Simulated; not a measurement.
# From PBE to G0W0: BaTiO3 (Pm-3m)

How far does one-shot GW move the PBE gap of BaTiO3 (Pm-3m)?

Main program and level: unnamed code; PBE, then G0W0 on it, plane waves, PAW.

**What was measured.**

- Gap 3.2 eV: optical gap from first-derivative diffuse reflectance spectrum; UV-vis diffuse reflectance; powder (“Influence of Rapid Heat Treatment on the Photocatalytic Activity and Stability of Barium Titanates Against a Broad Range of Pollutants”, 2024, pmc:11596716).

- Gap 3.28 eV: optical gap from first-derivative diffuse reflectance spectrum; UV-vis diffuse reflectance; powder (commercial cubic reference powder, crystallite size 31.8 nm) (“Influence of Rapid Heat Treatment on the Photocatalytic Activity and Stability of Barium Titanates Against a Broad Range of Pollutants”, 2024, pmc:11596716).

## (1) Starting point

Symmetry: Pm-3m, No. 221, cubic system. The conventional cell has a = 4.006 Å, b = 4.006 Å, c = 4.006 Å, α = 90.00°, β = 90.00°, γ = 90.00°. Nearest to Ba lie 12 O at 2.83 Å. Nearest to Ti lie 6 O at 2.00 Å. Nearest to O lie 2 Ti at 2.00 Å and 4 Ba at 2.83 Å. Farther neighbours and most contacts between anions are not listed.

The cell and positions come from the Crystallography Open Database and are kept as given unless a step says otherwise. Spin-orbit coupling is left out unless a step names it. The default PAW set here is soft_1. Its files were made with PBE.

## (2) Bands along the symmetry lines

Levels along a band path and on the mesh show where this functional puts the band edges.

This step: DFT, PBE, plane waves, PAW.

File input.yaml:

```yaml
crystal:
  lattice:
    - [4.006, 0.0, 0.0]
    - [0.0, 4.006, 0.0]
    - [0.0, 0.0, 4.006]
  atoms:
    - { symbol: Ba, position: [0.5, 0.5, 0.5] }
    - { symbol: Ti, position: [0.0, 0.0, 0.0] }
    - { symbol: O, position: [0.5, 0.0, 0.0] }
    - { symbol: O, position: [0.0, 0.5, 0.0] }
    - { symbol: O, position: [0.0, 0.0, 0.5] }
kpoints:
  mp_grid: { grid: [6, 6, 6] }
  band_path:
    path:
      - [[0.0, 0.0, 0.0], [0.0, 0.5, 0.0], [0.5, 0.5, 0.0], [0.0, 0.0, 0.0], [0.5, 0.5, 0.5], [0.0, 0.5, 0.0]]
      - [[0.5, 0.5, 0.5], [0.5, 0.5, 0.0]]
    npoints: 10
hamiltonian:
  xc: pbe
  pseudopotentials: { kind: paw, paw: { folder: "./paw" } }
scf:
  occupations: { method: fermi_dirac, width: 0.02 }
  n_extra_bands: 5
output:
  eigenvalues: true
  write_density: true
  write_potential: true
  elf: true
  volumetric_format: npy
```

Started as:

```console
dft run input.yaml --threads 4 --pin off --max-ram 138240MiB --backend cuda --events-out ev --progress --plain --runs-dir out --devices 1 --max-vram 26GiB
```

Numbers of over 12 decimals in the logs are rounded to 6 here.

Output:

```text
scf.n_extra_bands = 5 over 20 filled bands (N_el = 40.0): the run solves 25 bands
GPUs: using 1 of 1 available (devices: 1).
Engine: dft, x86_64-unknown-linux-gnu
Pseudopotentials: kind: paw
Pseudopotential: Ba, paw, valence charge 10, recommended cutoff 420 eV (normal), <dir>
Pseudopotential: Ti, paw, valence charge 12, recommended cutoff 420 eV (normal), <dir>
Pseudopotential: O, paw, valence charge 6, recommended cutoff 420 eV (normal), <dir>
Functional definition: PBE
  parameter kappa = 0.804
  parameter beta = 0.066725
  exchange = pbe_x(kappa = kappa, mu = beta*pi^2/3)
  correlation = pbe_c(beta = beta)
device memory: the entry about to start is reckoned to put 0.9 GiB on a device that reports 78.5 GiB free (of which the cap on the GPU budget leaves the run 26.0 GiB)
GPU FFT provider: cuFFT
GPU libraries: cuBLAS 13.8.2, cuFFT 12.4.0, cuSOLVER 12.3.4
Crystal: 5 atoms, lattice volume = 64.288 Å³
Basis set: ecut = 420 eV, 1237 PW (Γ)
Bands: 25, of which v1, the nominal top of the filled ones, is band 20 counted from 1 (19 counted from 0)
Symmetry: 48 space group operations
Space group: Pm-3m (ITA 221), of the structure as read, at distance tolerance 4.0e-5 Å
k-points: 20 of 216
Non-local potential: Ba, projectors of the file, l = 0: 3, l = 1: 2, l = 2: 2, l = 3: 2
Non-local potential: Ti, projectors of the file, l = 0: 3, l = 1: 2, l = 2: 3, l = 3: 1
Non-local potential: O, projectors of the file, l = 0: 2, l = 1: 2, l = 2: 1
PAW form: soft (Blöchl's): semilocal exchange-correlation on the pseudo side does not see the compensation charge
PAW one-centre angular grid: Ba, 194 points (default); XC on 64 Gauss nodes
PAW one-centre angular grid: Ti, 590 points (default); XC on 64 Gauss nodes
PAW one-centre angular grid: O, 110 points (default); XC on 64 Gauss nodes
Initial density: superposition of atomic densities (chi_scale 0.1, normalization cell, long waves kept (reshape's long-wave potential 0.00 eV rms))
Initial wavefunctions: pseudopotential atomic-orbital guess
GPU buffer pool allocated for 19683 grid points (all kernels)
GPU transforms: local potential and band sums: pruned to the plane-wave sphere, on 27×27×27
Functional: x = pbe(κ = 0.804, μ = 0.219515), c = pbe(β = 0.066725)
SCF iter   1: F=—  HF=-10160.060847 eV  |F-HF|=—  |Δ(HF+E_count)|=         —  Δρ=5.07e-2  dr2=2.04e0  ethr=3.10e-3  ⟨swp⟩=8.1  Hψ=2527  notcnv=0
preconditioner: auto → Resta (q_TF=auto, 2.521 Å⁻¹)  ε∞=5.8  [insulator: Δε(μ)=2.348 eV  Ē_g=11.545 eV  σ=0.020 eV  W_gap=1.00  n_scr=18 (ndim 8)  ℏωp=25.4 eV  f_vac=0.000  D(μ)=0.00/eV (n_scr^D=0)  ε∞_Penn≈5.8]
SCF iter   2: F=—  HF=-10159.821113 eV  |F-HF|=—  |Δ(HF+E_count)|=   2.40e-1  Δρ=2.75e-2  dr2=7.44e-1  ethr=3.10e-3  ⟨swp⟩=2.5  Hψ=926  notcnv=0  defer=20
SCF iter   3: F=—  HF=-10159.734732 eV  |F-HF|=—  |Δ(HF+E_count)|=   8.64e-2  Δρ=7.84e-3  dr2=3.64e-2  ethr=1.86e-3  ⟨swp⟩=2.3  Hψ=1489  notcnv=0  defer=20
SCF iter   4: F=—  HF=-10159.730877 eV  |F-HF|=—  |Δ(HF+E_count)|=   3.86e-3  Δρ=2.17e-3  dr2=2.26e-3  ethr=9.11e-5  ⟨swp⟩=2.3  Hψ=858  notcnv=0  defer=20
SCF iter   5: F=—  HF=-10159.732002 eV  |F-HF|=—  |Δ(HF+E_count)|=   1.12e-3  Δρ=4.59e-4  dr2=1.13e-4  ethr=5.64e-6  ⟨swp⟩=2.0  Hψ=812  notcnv=0  defer=20
SCF iter   6: F=—  HF=-10159.732096 eV  |F-HF|=—  |Δ(HF+E_count)|=   9.44e-5  Δρ=8.99e-5  dr2=5.68e-6  ethr=2.81e-7  ⟨swp⟩=2.2  Hψ=802  notcnv=0  defer=20
SCF iter   7: F=—  HF=-10159.732203 eV  |F-HF|=—  |Δ(HF+E_count)|=   1.07e-4  Δρ=2.11e-5  dr2=3.35e-7  ethr=1.42e-8  ⟨swp⟩=2.5  Hψ=867  notcnv=0  defer=20
SCF iter   8: F=-10159.732203 eV  HF=-10159.732203 eV  |F-HF|=4.63e-9  |Δ(HF+E_count)|=   2.01e-7  Δρ=3.57e-6  dr2=1.15e-8  ethr=2.50e-10  ⟨swp⟩=7.4  Hψ=1451  notcnv=0
SCF 1 converged in 8 iterations: F = -10159.732203 eV  dr2 = 1.15e-8
  greatest PAW one-centre occupation: 0.999 electrons in one spin orbital (limit 2), on the Ti atom at site 1 (counted from 0), in its partial waves of l = 0
device memory: the entry about to start is reckoned to put 1.5 GiB on a device that reports 77.5 GiB free (of which the cap on the GPU budget leaves the run 26.0 GiB)
NSCF: frozen V_eff on 62 k-points, pencils in batches of 32, up to order 112
SCF converged after 8 iterations
Free energy (F): -10159.732203 eV
Harris-Foulkes:  -10159.732203 eV  (|F-HF|=4.63e-9)
Internal energy: -10159.732203 eV  (E = F + TS)
E sigma→0 (E₀):  -10159.732203 eV
Fermi energy:    11.142871 eV
--- Per-component energies (eV) ---
  E_band       = -142.960246
  E_kinetic    = 946.245679
  E_local      = -2175.919642  (includes V_loc(G=0)·N_el)
  E_nonlocal   = 307.149171
  E_hartree    = 836.299743
  E_xc         = -532.789765
  E_vxc        = -552.564451  (∫ρ·V_xc dr)
  E_paw        = -6722.313335  (= ΣΔE_a)
  E_vpaw       = -340.469211  (= ΣTr[D̂ρ^β])
  E_aug_tail   = 0.002149  (compensation charges beyond the density's cutoff)
  E_ewald      = -2818.406203
  E_smearing   = -0.000000  (= −TS)
  E_closure    = -0.000000  (closes the sum)
  Σ components = -10159.732203   (vs F -10159.732203, Δ=0.00e0)
--- Band table (eV; the first three rows and the last of 20) ---
  k-point 0: bands = [... 16 lower, 9.1317, 10.1301, 10.1301, 10.1301, 12.0416, 12.0416, 12.0416, 14.1852, ... 1 higher]
  k-point 1: bands = [... 16 lower, 8.9191, 9.5073, 9.9469, 9.9469, 12.0723, 12.5510, 12.5510, 14.1865, ... 1 higher]
  k-point 2: bands = [... 16 lower, 8.5496, 8.6676, 9.6787, 9.6787, 12.1355, 13.3789, 13.3789, 14.1888, ... 1 higher]
  k-point 19: bands = [... 16 lower, 7.8964, 10.2331, 10.2331, 10.2331, 14.4261, 14.4261, 14.4261, 17.0642, ... 1 higher]
```

Run time: 17 s. Hardware: 1 × NVIDIA H100 80GB HBM3 (shared by 3 runs) with 4 threads of AMD EPYC 7R13 (Zen 3), shared host; peak memory 0.93 GiB; 3.2 s of CPU time.

Reading the cycles: dr2 is the Hartree energy of the density residual (eV), the measure of convergence; HF is the Harris–Foulkes estimate of the energy, which meets the free energy F at convergence.

Numbers from this step:

| Item | Value |
| --- | --- |
| filled bands | 20 |
| gap | 1.809 eV |
| valence top at | R |
| conduction bottom at | Γ |
| least direct gap | 1.912 eV |

Over mesh and path the gap is 1.809 eV, from k = (0.500, 0.500, 0.500) to k = Γ. The least direct gap found is 1.912 eV, at k = Γ.

Electronic bands along the path, in eV, zero at the top of the highest nominally filled band:

| point | band 17 | band 18 | band 19 | band 20 | band 21 | band 22 | band 23 | band 24 |
| --- | --- | --- | --- | --- | --- | --- | --- | --- |
| Γ | -1.10 | -0.10 | -0.10 | -0.10 | 1.81 | 1.81 | 1.81 | 3.95 |
| halfway | -1.51 | -1.19 | -0.43 | -0.43 | 1.87 | 2.75 | 2.75 | 3.95 |
| X | -1.80 | -1.80 | -0.67 | -0.67 | 1.94 | 3.52 | 3.52 | 3.96 |
| halfway | -1.33 | -1.25 | -1.07 | -0.47 | 2.80 | 3.53 | 3.65 | 4.62 |
| M | -1.69 | -0.83 | -0.83 | -0.05 | 3.54 | 3.54 | 3.96 | 4.80 |
| halfway | -1.45 | -0.99 | -0.91 | -0.45 | 2.71 | 2.84 | 3.10 | 4.52 |
| Γ | -1.10 | -0.10 | -0.10 | -0.10 | 1.81 | 1.81 | 1.81 | 3.95 |
| halfway | -2.29 | -0.68 | -0.68 | -0.58 | 3.19 | 3.21 | 3.21 | 5.93 |
| R | -2.34 | 0.00 | 0.00 | 0.00 | 4.19 | 4.19 | 4.19 | 6.83 |
| halfway | -2.12 | -0.87 | -0.57 | -0.48 | 3.30 | 3.74 | 3.75 | 5.88 |
| X | -1.80 | -1.80 | -0.67 | -0.67 | 1.94 | 3.52 | 3.52 | 3.96 |
| jump to R | -2.34 | 0.00 | 0.00 | 0.00 | 4.19 | 4.19 | 4.19 | 6.83 |
| halfway | -2.42 | -0.50 | -0.50 | -0.02 | 3.84 | 3.84 | 4.07 | 6.22 |
| M | -1.69 | -0.83 | -0.83 | -0.05 | 3.54 | 3.54 | 3.96 | 4.80 |

Valence density in the ac plane at fractional y = 0.000, with atoms of Ti and O within 0.2 Å of it. It is the smooth field of the valence electrons, not physical close to the nuclei.

Ten even steps from '_' (0 e/Å³) to '@' (11 e/Å³), each cell a mean:
```
%%**..____..==++--..____--**
==::________::::..______..--
____________________________
____________________________
....______________________..
==::____________________..--
##==..__________________::++
++--..__________________::==
::..______________________..
____________________________
____________________________
::..________....__________..
##++..____..--==::..____::**
@@##::____::++##==..____==%%
```
Columns run along a (4.0 Å), rows up along c (4.0 Å). Atoms in or near the plane, at fractional coordinates: Ti at (0.00, 0.00), O at (0.50, 0.00), O at (0.00, 0.50).

Electrostatic potential energy in the ac plane at fractional y = 0.000, with atoms of Ti and O within 0.2 Å of it. With pseudopotentials it is smooth inside the atoms' cores, unlike the true potential.

Ten even steps from '0' (-33 eV) to '9' (15 eV), each cell a mean:
```
00258410258510
01478743588621
45789999999865
78899999999988
46999999999985
12799999999952
01599999999930
01699999999941
35999999999974
78999999999988
56899999999875
12589965798742
00268511268510
00157300147400
```
Columns run along a (4.0 Å; values clipped at the 3rd and 97th percentile), rows up along c (4.0 Å). Atoms in or near the plane, at fractional coordinates: Ti at (0.00, 0.00), O at (0.50, 0.00), O at (0.00, 0.50).

(Continued in part 2 of 3.)

[Paths, hosts, dates, memory and timing lines, banners, echoed tables and standing remarks are left out of the program output.]

[Logs are printed without paths, hosts, clocks, repeated set-up lines and the standing remarks that a program may print on its own settings, such as how far it seeks lower states.]

[Runs of the session that timed out or met a known fault of the program may be left out.]

[Cells called generated may have been cut or substituted from an entry of the Crystallography Open Database or the Materials Project.]

[Hosts, paths, dates, database ids (printed as entryN), source tags and the programs' standing remarks are cut or masked in the printed files.]

[Where an RPA ε∞ is given, it is that of the G0W0 mesh and is not shown converged in it. Names of k-points follow the symmetry that the program found, which can be lower than the space group named. Band edges on a path are those of the sampled points; other points can move an edge, and change direct to indirect where valleys lie close.]

[Hybrid gaps are those of their k-mesh and are not shown converged in it.]
